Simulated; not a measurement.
Consider NaTiS2 (P-3m1).

```xyz
4
Lattice="-2.5154 2.5154 0.0000 2.5154 0.0000 -2.5154 -3.8803 -3.8803 -3.8803" Properties=species:S:1:pos:R:3 pbc="T T T"
Na   -1.9401   -1.9401   -1.9401
Ti    0.0000    0.0000    0.0000
S    -3.8998   -1.3843   -3.8998
S     0.0195    0.0195   -2.4959
```

The cell and positions are those that the Materials Project relaxed with its own functionals (PBE, PBE+U or r2SCAN), kept fixed. The program's search for lower electronic states was switched off, so nothing shows that the state found is the lowest. PAW set soft_2, made with PBE.

A constrained-RPA run (non-magnetic LDA; Ti d, bands v1 to c4, 6×6×4 mesh, medium accuracy) builds 5 functions on bands 3.6 eV wide, with 1.0 electrons in the window. The bare on-site interaction is 12.8 eV and the bare J 0.40 eV.

**Question.** What U and J survive the screening?

On the Ti d shell, U = 2.48 eV (19 % of the bare value), U′ = 1.84 eV, J = 0.30 eV.

The parent state is non-magnetic and the interaction static (zero frequency); U depends on the window and the orbitals, so it belongs to this model alone.

Run time: 5.7 min on 4 threads of AMD EPYC 7R43 (Zen 3), shared host (SCF and constrained RPA, LDA, NaTiS2, 4 atoms, k-mesh 12×12×4, cutoff 420 eV, screening k-mesh 6×6×4).

[Paths, hosts, dates, memory and timing lines, banners, echoed tables and standing remarks are left out of the program output.]

[Logs are printed without paths, hosts, clocks, repeated set-up lines and the standing remarks that a program may print on its own settings, such as how far it seeks lower states.]

[Runs of the session that timed out or met a known fault of the program may be left out.]

[Hosts, paths, dates, database ids (printed as entryN), source tags and the programs' standing remarks are cut or masked in the printed files.]
